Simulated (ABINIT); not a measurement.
Two runs on MgO (P6_3/mmc).

Symmetry: P6_3/mmc, No. 194, hexagonal system. Conventional cell: a = 3.486 Å, b = 3.486 Å, c = 4.178 Å, α = 90.00°, β = 90.00°, γ = 120.00°. Nearest to Mg lie 5 O at 2.01 to 2.09 Å. Nearest to O lie 5 Mg at 2.01 to 2.09 Å. Farther neighbours and most contacts between anions are not listed.

```
Mg O
1.0
     3.48638    0.00000    0.00000
    -1.74319    3.01929    0.00000
     0.00000    0.00000    4.17804
Mg O
2 2
Direct
  0.66667 0.33333 0.75000
  0.33333 0.66667 0.25000
  0.66667 0.33333 0.25000
  0.33333 0.66667 0.75000
```

The cell and positions are those that the Materials Project relaxed with its own functionals (PBE, PBE+U or r2SCAN), kept fixed. This is not the form that MgO usually takes at ambient conditions.

The first (ABINIT, G0W0 on LDA, norm-conserving files, 3×3×4 mesh, 45 bands, screening to 106.1 eV, Godby-Needs plasmon pole) moved the gap on the mesh from 3.37 eV to 5.53 eV.

What gap does the second give (ABINIT, evGW on LDA, norm-conserving files, 3×3×4 mesh, 45 bands, screening to 106.1 eV, Godby-Needs plasmon pole, carried to self-consistency)?

6.66 eV, that is +1.13 eV from the first. Updating W too weakens the screening and widens the gap further.

The 3×3×4 mesh is coarse for this cell, which bears on the long-range parts of exchange and screening.

In the updated screening the q = 0 part is built from Kohn-Sham bands under a rigid shift, the other q from the quasiparticle levels.

Measured cost of this study's runs, whether or not they are used above (ABINIT, LDA, MgO, 4 atoms, cutoff 38 Ha), all on 4 MPI ranks of Arm Neoverse V1, shared host:

| run | k-mesh | bands | screening cutoff | frequencies | runs | wall time |
| --- | --- | --- | --- | --- | --- | --- |
| SCF | 6×6×6 | – | – | – | 1 | 19 s |
| states at fixed density | 3×3×4 | 49 | – | – | 1 | 10 s |
| screening | 3×3×4 | 45 | 3.9 Ha | plasmon pole | 1 | 9.1 s |
| G0W0 self-energy | 3×3×4 | 45 | 3.9 Ha | plasmon pole | 1 | 2.7 s |
| screening, one cycle | 3×3×4 | 45 | 3.9 Ha | plasmon pole | 8 | 3.9 to 7.6 s each |
| evGW self-energy, one cycle | 3×3×4 | 45 | 3.9 Ha | plasmon pole | 4 | 41 s each |

Each time is that of one step. Some steps read the files of earlier runs, which need not all be listed here.

[Paths, hosts, dates, memory and timing lines, banners, echoed tables and standing remarks are left out of the program output.]

[Logs are printed without paths, hosts, clocks, repeated set-up lines and the standing remarks that a program may print on its own settings, such as how far it seeks lower states.]

[Runs of the session that timed out or met a known fault of the program may be left out.]

[Hosts, paths, dates, database ids (printed as entryN), source tags and the programs' standing remarks are cut or masked in the printed files.]

[G0W0 gaps are taken among the corrected bands and points alone; a level outside them can change the order at an edge.]

[Where the unnamed code stands beside ABINIT at settings called matched, ABINIT's density can come from a denser mesh and the files from another edition; pairs whose starting gaps differed by over 0.03 eV were left out, so agreement reads better than it is.]
